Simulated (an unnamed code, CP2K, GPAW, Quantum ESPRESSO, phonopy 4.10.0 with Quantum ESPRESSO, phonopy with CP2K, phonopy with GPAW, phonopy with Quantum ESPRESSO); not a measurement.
## BN (P6_3/mmc): frozen phonons in the unit cell

Aim: the zone-centre modes of BN (P6_3/mmc) from the forces on displaced atoms, in more than one program.

Method: DFT LDA, scalar-relativistic, plane waves, JTH PAW pseudopotentials (first level), in Quantum ESPRESSO 7.5.

The database entry behind the starting cell differs from later determinations by our own check (about 0.3 % short, minor phase), so it need not match the best structure at ambient conditions.

### 1. Starting point

The structure is hexagonal, space group P6_3/mmc (No. 194). The conventional cell has a = 2.498 Å, b = 2.498 Å, c = 6.636 Å, α = 90.00°, β = 90.00°, γ = 120.00°. Nearest to B lie 3 N at 1.44 Å. Nearest to N lie 3 B at 1.44 Å. Farther neighbours and most contacts between anions are not listed.

### 2. A probe with smearing

A cheap run with smearing and empty bands tells whether the crystal has a gap, which sets the smearing width and the k meshes later on.

This step: DFT LDA, scalar-relativistic, plane waves, PAW; PAW set soft_1 (unnamed code).

Input file input.yaml:

```yaml
crystal:
  lattice:
    - [2.49824, 0.0, 0.0]
    - [-1.24912, 2.1635393048, 0.0]
    - [0.0, 0.0, 6.6357]
  atoms:
    - { symbol: B, position: [0.3333333333, 0.6666666667, 0.25] }
    - { symbol: B, position: [0.6666666667, 0.3333333333, 0.75] }
    - { symbol: "N", position: [0.3333333333, 0.6666666667, 0.75] }
    - { symbol: "N", position: [0.6666666667, 0.3333333333, 0.25] }
kpoints:
  mp_grid: { grid: [9, 9, 4] }
hamiltonian:
  xc: lda
  pseudopotentials: { kind: paw, paw: { folder: soft_1 }, xc_functional: pbe }
scf:
  occupations: { method: gaussian, width: 0.1 }
output:
  forces: true
  stress: true
  eigenvalues: true
```

Run with:

```sh
dft run input.yaml --threads 4 --pin off --max-ram 9216MiB --backend cpu --events-out ev --progress --plain --runs-dir out
```

Numbers of over 12 decimals in the logs are rounded to 6 here.

The program printed:

```text
Engine: dft, aarch64-unknown-linux-gnu
Pseudopotentials: kind: paw
Pseudopotential: B, paw, valence charge 3, recommended cutoff 420 eV (normal), soft_1/B.paw
Pseudopotential: N, paw, valence charge 5, recommended cutoff 420 eV (normal), soft_1/N.paw
Functional definition: SPW92
  exchange = slater_x
  correlation = pw_c
Crystal: 4 atoms, lattice volume = 35.866 Å³
Basis set: ecut = 420 eV, 689 PW (Γ)
Bands: 12, of which v1, the nominal top of the filled ones, is band 8 counted from 1 (7 counted from 0)
Symmetry: 24 space group operations
Space group: P63/mmc (ITA 194), of the structure as read, at distance tolerance 3.3e-5 Å
k-points: 36 of 324
Non-local potential: B, projectors of the file, l = 0: 2, l = 1: 2, l = 2: 1
Non-local potential: N, projectors of the file, l = 0: 2, l = 1: 2, l = 2: 1
PAW form: soft (Blöchl's): semilocal exchange-correlation on the pseudo side does not see the compensation charge
[...]
E_smearing   = -0.000000  (= −TS)
  E_closure    = -0.000000  (closes the sum)
  Σ components = -1052.698071   (vs F -1052.698071, Δ=0.00e0)
--- Forces (eV/Å), atoms counted from 1 ---
  atom   1  B      0.00000000    -0.00000000    -0.00000000
  atom   2  B      0.00000000     0.00000000     0.00000000
  atom   3  N      0.00000000    -0.00000000    -0.00000000
  atom   4  N     -0.00000000     0.00000000     0.00000000
  max |Σ_I F_I| component: 3.70e-17 eV/Å
--- Stress (GPa, compression-positive) ---
       -4.401174       0.000000       0.000000
       -0.000000      -4.401174      -0.000000
        0.000000      -0.000000      -0.545020
  P = ⅓ Tr σ = -3.1158 GPa (-31.158 kbar)
--- Band table (eV; the first three rows and the last of 36) ---
  k-point 0: bands = [... 4 lower, 3.1713, 3.1713, 3.2091, 3.2091, 9.4481, 14.5574, 16.0121, 16.0121]
  k-point 1: bands = [... 4 lower, 3.1769, 3.1769, 3.2032, 3.2032, 10.1682, 13.6876, 16.0304, 16.0304]
  k-point 2: bands = [... 4 lower, 3.1898, 3.1898, 3.1898, 3.1898, 11.8710, 11.8710, 16.0747, 16.0747]
  k-point 35: bands = [... 4 lower, -2.5586, -2.5586, 4.4980, 4.4980, 9.0165, 9.0165, 16.1330, 16.1330]
[key lines of the parts left out:]
SCF converged after 8 iterations
Free energy (F): -1052.698071 eV
Fermi energy:    6.610431 eV
```

It took 0.86 s on 4 threads of Arm Neoverse V2, shared host; peak memory 0.26 GiB.

Numbers from this step:

* pressure: -3.116 GPa
* gap on the k-mesh: 4.226 eV
* volume per atom: 8.967 Å³

A gap of 4.2 eV opens on this mesh, so the crystal is taken as an insulator; the start stands at -3.1 GPa.

### 3. Relaxing the cell, Quantum ESPRESSO LDA

A level has its own equilibrium cell, which is sought here; levels that aren't relaxed below take the first one's cell. Plane waves with JTH PAW potentials: the basis doesn't move with the atoms and converges with the cutoff.

This step: DFT LDA, scalar-relativistic, plane waves, JTH PAW pseudopotentials (Quantum ESPRESSO 7.5).

Input file relax.py:

```python
import os
import numpy as np
from ase.io import read, write
from ase.calculators.espresso import Espresso, EspressoProfile
from ase.constraints import FixSymmetry
from ase.optimize import BFGS
from ase.filters import FrechetCellFilter

def calculator(label):
    return Espresso(profile=EspressoProfile(command='mpirun -n 4 pw.x -nk 4', pseudo_dir=os.path.abspath('pseudo')), directory=label,
                    pseudopotentials={'B': 'B.upf', 'N': 'N.upf'}, kpts=(9, 9, 4),
                    input_data=dict(ecutwfc=68.0, ecutrho=340.0, occupations='smearing', smearing='gaussian', degauss=0.002, conv_thr=1e-10,
                                    mixing_beta=0.7, electron_maxstep=200, tprnfor=True, tstress=True))

atoms = read('POSCAR')
atoms.set_constraint(FixSymmetry(atoms, symprec=1e-3))
atoms.calc = calculator('relax')
opt = BFGS(FrechetCellFilter(atoms), trajectory='relax.traj')
if not opt.run(fmax=0.002, steps=80):
    raise RuntimeError('relaxation not converged')
print('cell', atoms.cell.cellpar().round(4), 'volume per atom', round(atoms.get_volume() / len(atoms), 4))
```

Input file POSCAR:

```
B  N 
 1.0000000000000000
     2.4982400000000000    0.0000000000000000    0.0000000000000000
    -1.2491200000000000    2.1635393048000000    0.0000000000000000
     0.0000000000000000    0.0000000000000000    6.6356999999999999
 B   N  
   2   2
Direct
  0.3333333332999999  0.6666666666999999  0.2500000000000000
  0.6666666667000001  0.3333333333000000  0.7500000000000000
  0.3333333332999999  0.6666666666999999  0.7500000000000000
  0.6666666667000001  0.3333333333000000  0.2500000000000000
```

Run with:

```sh
python relax.py
```

The program printed:

```text
[clock times left out]
Step          Energy          fmax
BFGS:    0    -1050.686877        0.264212
BFGS:    1    -1050.688549        0.206703
BFGS:    2    -1050.690940        0.043725
BFGS:    3    -1050.690965        0.043549
BFGS:    4    -1050.692071        0.065198
BFGS:    5    -1050.691996        0.037749
BFGS:    6    -1050.691933        0.002397
BFGS:    7    -1050.691940        0.000024
cell [  2.4877   2.4877   6.4314  90.      90.     120.    ] volume per atom 8.6171
```

Relaxation path:

| step | energy less that of the first step (eV) | volume (Å³) |
| --- | --- | --- |
| 1 | 0.0000 | 35.87 |
| 2 | -0.0017 | 35.79 |
| 3 | -0.0041 | 35.52 |
| 4 | -0.0041 | 35.52 |
| 5 | -0.0052 | 34.82 |
| 6 | -0.0051 | 34.56 |
| 7 | -0.0051 | 34.46 |
| 8 | -0.0051 | 34.47 |

| conventional cell, symmetrised | before | after | change |
| --- | --- | --- | --- |
| a (Å) | 2.498 | 2.488 | -0.4 % |
| b (Å) | 2.498 | 2.488 | -0.4 % |
| c (Å) | 6.636 | 6.431 | -3.1 % |
| volume (Å³/atom) | 8.97 | 8.62 | -3.9 % |

Final coordinates:

```
B N
1.0
     2.48767    0.00000    0.00000
    -1.24384    2.15439    0.00000
     0.00000    0.00000    6.43135
B N
2 2
Direct
  0.33333 0.66667 0.25000
  0.66667 0.33333 0.75000
  0.33333 0.66667 0.75000
  0.66667 0.33333 0.25000
```

Worked out from the results:

```
volume per atom : 8.617 Å³
```

The cutoff is raised for this step, since the stress converges more slowly than the forces and a low one would shrink the cell.

### 4. Forces on displaced atoms, Quantum ESPRESSO LDA (own cell)

At the zone centre all cells move alike, so single atoms of the unit cell are moved, by 0.02 Å along the few directions that symmetry leaves unlike.

Input file forces.py:

```python
import os
import numpy as np
from ase.io import read, write
from ase.calculators.espresso import Espresso, EspressoProfile
from glob import glob

def calculator(label):
    return Espresso(profile=EspressoProfile(command='mpirun -n 4 pw.x -nk 4', pseudo_dir=os.path.abspath('pseudo')), directory=label,
                    pseudopotentials={'B': 'B.upf', 'N': 'N.upf'}, kpts=(9, 9, 4),
                    input_data=dict(ecutwfc=50.0, ecutrho=250.0, occupations='smearing', smearing='gaussian', degauss=0.002, conv_thr=1e-10,
                                    mixing_beta=0.7, electron_maxstep=200, tprnfor=True, tstress=False))

forces = []
for name in sorted(glob('POSCAR-*')):
    atoms = read(name, format='vasp')
    atoms.calc = calculator(name.replace('POSCAR', 'disp'))
    forces.append(atoms.get_forces())
    print(name, 'energy', round(atoms.get_potential_energy(), 6), 'eV  largest force', round(float(abs(forces[-1]).max()), 5), 'eV/A', flush=True)
np.save('forces.npy', np.array(forces))
```

Input file POSCAR:

```
B  N 
 1.0000000000000000
     2.4876732072089536    0.0000000000000000    0.0000000000000000
    -1.2438366036044768    2.1543881937568634    0.0000000000000000
     0.0000000000000000    0.0000000000000000    6.4313545000000021
 B   N  
   2   2
Direct
  0.3333333333333333  0.6666666666666666  0.2500000000000000
  0.6666666666666666  0.3333333333333333  0.7500000000000000
  0.3333333333333333  0.6666666666666666  0.7500000000000000
  0.6666666666666666  0.3333333333333333  0.2500000000000000
```

Input file displace.py:

```python
import phonopy
from phonopy.interface.calculator import read_crystal_structure, write_supercells_with_displacements

cell, info = read_crystal_structure('POSCAR', interface_mode='vasp')
ph = phonopy.Phonopy(cell, supercell_matrix=[1, 1, 1], primitive_matrix='P')
ph.generate_displacements(distance=0.02)
write_supercells_with_displacements('vasp', ph.supercell, ph.supercells_with_displacements)
ph.save('phonopy_disp.yaml')
print(len(ph.supercells_with_displacements), 'displaced supercells of', len(ph.supercell), 'atoms')
```

Run with:

```sh
python displace.py
python forces.py
```

The program printed:

```text
POSCAR-001 energy -1050.67353 eV  largest force 0.31155 eV/A
POSCAR-002 energy -1050.673489 eV  largest force 0.31213 eV/A
```

The largest force component is 0.31 eV/Å. The forces are taken at 50 Ry, well under the cutoff of the relaxation, so they carry a larger basis error.

### 5. Force constants by phonopy, Quantum ESPRESSO LDA (own cell)

Forces over shifts give the constants, symmetry fills in the rest, and the drift of the forces is removed so that the acoustic modes vanish at Γ.

Input file phonons.py:

```python
import numpy as np
import phonopy

ph = phonopy.load('phonopy_disp.yaml', produce_fc=False, is_nac=False)
f = np.load('forces.npy')
ph.forces = f - f.mean(axis=1, keepdims=True)
ph.produce_force_constants()
ph.symmetrize_force_constants()
ph.run_qpoints([[0, 0, 0]])
print('THz', np.round(ph.qpoints.frequencies[0], 3))
ph.set_irreps([0, 0, 0], degeneracy_tolerance=0.05)
ph.show_irreps()
```

Run with:

```sh
python phonons.py
```

The program printed:

```text
THz [-0.     0.     0.     1.569  1.569  3.632 22.442 24.3   41.59  41.59
 41.59  41.59 ]

-------------------------------
  Irreducible representations
-------------------------------
q-point: [0. 0. 0.]
Point group: 6/mmm
Point group at q-point: 6/mmm

Original rotation matrices:

     1         2         3         4         5         6
 --------  --------  --------  --------  --------  --------
  1  0  0  -1  0  0   1 -1  0  -1  1  0   0 -1  0   0  1  0
  0  1  0   0 -1  0   1  0  0  -1  0  0   1 -1  0  -1  1  0
  0  0  1   0  0 -1   0  0  1   0  0 -1   0  0  1   0  0 -1

     7         8         9        10        11        12
 --------  --------  --------  --------  --------  --------
 -1  0  0   1  0  0  -1  1  0   1 -1  0   0  1  0   0 -1  0
  0 -1  0   0  1  0  -1  0  0   1  0  0  -1  1  0   1 -1  0
  0  0  1   0  0 -1   0  0  1   0  0 -1   0  0  1   0  0 -1

    13        14        15        16        17        18
 --------  --------  --------  --------  --------  --------
  0 -1  0   0  1  0  -1  0  0   1  0  0  -1  1  0   1 -1  0
 -1  0  0   1  0  0  -1  1  0   1 -1  0   0  1  0   0 -1  0
  0  0 -1   0  0  1   0  0 -1   0  0  1   0  0 -1   0  0  1

    19        20        21        22        23        24
 --------  --------  --------  --------  --------  --------
  0  1  0   0 -1  0   1  0  0  -1  0  0   1 -1  0  -1  1  0
  1  0  0  -1  0  0   1 -1  0  -1  1  0   0 -1  0   0  1  0
  0  0 -1   0  0  1   0  0 -1   0  0  1   0  0 -1   0  0  1

Transformation matrix:

 1.000  0.000  0.000
 0.000  1.000  0.000
 0.000  0.000  1.000

Rotation matrices after transformation matrix:

     E         i        C6        S3        C3        S6
 --------  --------  --------  --------  --------  --------
  1  0  0  -1  0  0   1 -1  0  -1  1  0   0 -1  0   0  1  0
  0  1  0   0 -1  0   1  0  0  -1  0  0   1 -1  0  -1  1  0
  0  0  1   0  0 -1   0  0  1   0  0 -1   0  0  1   0  0 -1

    C2        sgh       C3        S6        C6        S3
 --------  --------  --------  --------  --------  --------
 -1  0  0   1  0  0  -1  1  0   1 -1  0   0  1  0   0 -1  0
  0 -1  0   0  1  0  -1  0  0   1  0  0  -1  1  0   1 -1  0
  0  0  1   0  0 -1   0  0  1   0  0 -1   0  0  1   0  0 -1

   C2''       sgv       C2'       sgd      C2''       sgv
 --------  --------  --------  --------  --------  --------
  0 -1  0   0  1  0  -1  0  0   1  0  0  -1  1  0   1 -1  0
 -1  0  0   1  0  0  -1  1  0   1 -1  0   0  1  0   0 -1  0
  0  0 -1   0  0  1   0  0 -1   0  0  1   0  0 -1   0  0  1

    C2'       sgd      C2''       sgv       C2'       sgd
 --------  --------  --------  --------  --------  --------
  0  1  0   0 -1  0   1  0  0  -1  0  0   1 -1  0  -1  1  0
  1  0  0  -1  0  0   1 -1  0  -1  1  0   0 -1  0   0  1  0
  0  0 -1   0  0  1   0  0 -1   0  0  1   0  0 -1   0  0  1

Character table:

  1 (  -0.000): Not found. Try adjusting tolerance value in IRREPS.
    ( 3,   0.0) ( 3, 180.0) ( 2,   0.0) ( 2, 180.0) ( 0,   0.0) ( 0,   0.0)
    ( 1, 180.0) ( 1,   0.0) ( 0,   0.0) ( 0,   0.0) ( 2,   0.0) ( 2, 180.0)
    ( 1, 180.0) ( 1,   0.0) ( 1, 180.0) ( 1,   0.0) ( 1, 180.0) ( 1,   0.0)
    ( 1, 180.0) ( 1,   0.0) ( 1, 180.0) ( 1,   0.0) ( 1, 180.0) ( 1,   0.0)

  4 (   1.569): E2g
    ( 2,   0.0) ( 2,   0.0) ( 1, 180.0) ( 1, 180.0) ( 1, 180.0) ( 1, 180.0)
    ( 2,   0.0) ( 2,   0.0) ( 1, 180.0) ( 1, 180.0) ( 1, 180.0) ( 1, 180.0)
    ( 0,   0.0) ( 0,   0.0) ( 0,   0.0) ( 0,   0.0) ( 0,   0.0) ( 0,   0.0)
    ( 0,   0.0) ( 0,   0.0) ( 0,   0.0) ( 0,   0.0) ( 0,   0.0) ( 0,   0.0)

  6 (   3.632): B1g
    ( 1,   0.0) ( 1,   0.0) ( 1, 180.0) ( 1, 180.0) ( 1,   0.0) ( 1,   0.0)
    ( 1, 180.0) ( 1, 180.0) ( 1,   0.0) ( 1,   0.0) ( 1, 180.0) ( 1, 180.0)
    ( 1, 180.0) ( 1, 180.0) ( 1,   0.0) ( 1,   0.0) ( 1, 180.0) ( 1, 180.0)
    ( 1,   0.0) ( 1,   0.0) ( 1, 180.0) ( 1, 180.0) ( 1,   0.0) ( 1,   0.0)

  7 (  22.442): A2u
    ( 1,   0.0) ( 1, 180.0) ( 1,   0.0) ( 1, 180.0) ( 1,   0.0) ( 1, 180.0)
    ( 1,   0.0) ( 1, 180.0) ( 1,   0.0) ( 1, 180.0) ( 1,   0.0) ( 1, 180.0)
    ( 1, 180.0) ( 1,   0.0) ( 1, 180.0) ( 1,   0.0) ( 1, 180.0) ( 1,   0.0)
    ( 1, 180.0) ( 1,   0.0) ( 1, 180.0) ( 1,   0.0) ( 1, 180.0) ( 1,   0.0)

  8 (  24.300): B1g
    ( 1,   0.0) ( 1,   0.0) ( 1, 180.0) ( 1, 180.0) ( 1,   0.0) ( 1,   0.0)
    ( 1, 180.0) ( 1, 180.0) ( 1,   0.0) ( 1,   0.0) ( 1, 180.0) ( 1, 180.0)
    ( 1, 180.0) ( 1, 180.0) ( 1,   0.0) ( 1,   0.0) ( 1, 180.0) ( 1, 180.0)
    ( 1,   0.0) ( 1,   0.0) ( 1, 180.0) ( 1, 180.0) ( 1,   0.0) ( 1,   0.0)

  9 (  41.590): Not found. Try adjusting tolerance value in IRREPS.
    ( 4,   0.0) ( 0,   0.0) ( 0,   0.0) ( 2, 180.0) ( 2, 180.0) ( 0,   0.0)
    ( 0,   0.0) ( 4,   0.0) ( 2, 180.0) ( 0,   0.0) ( 0,   0.0) ( 2, 180.0)
    ( 0,   0.0) ( 0,   0.0) ( 0,   0.0) ( 0,   0.0) ( 0,   0.0) ( 0,   0.0)
    ( 0,   0.0) ( 0,   0.0) ( 0,   0.0) ( 0,   0.0) ( 0,   0.0) ( 0,   0.0)
```

Numbers from this step:

* highest optical zone-centre mode (no LO-TO term): 1387 cm⁻¹
* lowest optical zone-centre mode: 52.33 cm⁻¹

No LO-TO term; unit eigenvectors of the mass-weighted matrix. Modes at Γ, with each element's share of the kinetic energy:

| mode | frequency (cm⁻¹) | B % | N % |
| --- | --- | --- | --- |
| 1 | 0.0 | 44 | 56 |
| 2 | 0.0 | 44 | 56 |
| 3 | 0.0 | 44 | 56 |
| 4 | 52.3 | 44 | 56 |
| 5 | 52.3 | 44 | 56 |
| 6 | 121.2 | 44 | 56 |
| 7 | 748.6 | 56 | 44 |
| 8 | 810.5 | 56 | 44 |
| 9 | 1387.3 | 56 | 44 |
| 10 | 1387.3 | 56 | 44 |
| 11 | 1387.3 | 56 | 44 |
| 12 | 1387.3 | 56 | 44 |

Displacements in mode 5 (52.3 cm⁻¹), the largest set to 1:
```
B1   1.00 -0.16  0.00
B2  -1.00  0.16  0.00
N3  -1.00  0.16  0.00
N4   1.00 -0.16  0.00
```

Displacements in mode 8 (810.5 cm⁻¹), the largest set to 1:
```
B1   0.00  0.00 -1.00
B2   0.00  0.00  1.00
N3   0.00  0.00 -0.78
N4   0.00  0.00  0.78
```

The lowest optical mode at Γ lies at 52 cm⁻¹.

### 6. Relaxing the cell, GPAW LDA

A level has its own equilibrium cell, which is sought here; levels that aren't relaxed below take the first one's cell. Plane waves don't move with the atoms and converge with the cutoff; the PAW setups add fixed atomic parts.

This step: DFT LDA, scalar-relativistic, plane waves, GPAW PAW setups (GPAW 26.7.0).

Input file relax.py:

```python
import os
import numpy as np
from ase.io import read, write
from gpaw import GPAW, PW, FermiDirac
from ase.constraints import FixSymmetry
from ase.optimize import BFGS
from ase.filters import FrechetCellFilter

def calculator(label):
    return GPAW(mode=PW(850), xc='LDA', kpts={'size': (9, 9, 4), 'gamma': True}, occupations=FermiDirac(0.01),
                convergence={'forces': 1e-4, 'density': 1e-7}, maxiter=200, txt=label + '.txt')

atoms = read('POSCAR')
atoms.set_constraint(FixSymmetry(atoms, symprec=1e-3))
atoms.calc = calculator('relax')
opt = BFGS(FrechetCellFilter(atoms), trajectory='relax.traj')
if not opt.run(fmax=0.002, steps=80):
    raise RuntimeError('relaxation not converged')
print('cell', atoms.cell.cellpar().round(4), 'volume per atom', round(atoms.get_volume() / len(atoms), 4))
```

POSCAR is that of step 4.

Run with:

```sh
mpirun -n 4 gpaw python relax.py
```

The program printed:

```text
[clock times left out]
Step          Energy          fmax
BFGS:    0      -38.746245        0.023399
BFGS:    1      -38.746255        0.018194
BFGS:    2      -38.746354        0.015260
BFGS:    3      -38.746334        0.015141
BFGS:    4      -38.746204        0.024565
BFGS:    5      -38.745982        0.026826
BFGS:    6      -38.745602        0.014771
BFGS:    7      -38.745534        0.003506
BFGS:    8      -38.745551        0.000112
cell [  2.4887   2.4887   6.3741  90.      90.     120.    ] volume per atom 8.5472
cell [  2.4887   2.4887   6.3741  90.      90.     120.    ] volume per atom 8.5472
cell [  2.4887   2.4887   6.3741  90.      90.     120.    ] volume per atom 8.5472
cell [  2.4887   2.4887   6.3741  90.      90.     120.    ] volume per atom 8.5472
```

Relaxation path:

| step | energy less that of the first step (eV) | volume (Å³) |
| --- | --- | --- |
| 1 | 0.0000 | 34.47 |
| 2 | 0.0000 | 34.47 |
| 3 | -0.0001 | 34.49 |
| 4 | -0.0001 | 34.49 |
| 5 | 0.0000 | 34.41 |
| 6 | 0.0003 | 34.32 |
| 7 | 0.0006 | 34.21 |
| 8 | 0.0007 | 34.19 |
| 9 | 0.0007 | 34.19 |

| conventional cell, symmetrised | before | after | change |
| --- | --- | --- | --- |
| a (Å) | 2.488 | 2.489 | +0.0 % |
| b (Å) | 2.488 | 2.489 | +0.0 % |
| c (Å) | 6.431 | 6.374 | -0.9 % |
| volume (Å³/atom) | 8.62 | 8.55 | -0.8 % |

Final coordinates:

```xyz
4
Lattice="2.4887 0.0000 0.0000 -1.2443 2.1552 0.0000 0.0000 0.0000 6.3741" Properties=species:S:1:pos:R:3 pbc="T T T"
B     0.0000    1.4368    1.5935
B     1.2443    0.7184    4.7806
N     0.0000    1.4368    4.7806
N     1.2443    0.7184    1.5935
```

Worked out from the results:

| Quantity | Value |
| --- | --- |
| volume per atom | 8.547 Å³ |

Its volume is 0.8 % below that of the first level. The cutoff is raised for this step, since the stress converges more slowly than the forces and a low one would shrink the cell.

[end of part 1 of 3]

[Host names and launcher messages were left out of these logs when they were recorded.]

[Logs are printed without paths, hosts, clocks, repeated set-up lines and the standing remarks that a program may print on its own settings, such as how far it seeks lower states.]

[Hosts, paths, dates, database ids (printed as entryN), source tags and the programs' standing remarks are cut or masked in the printed files.]
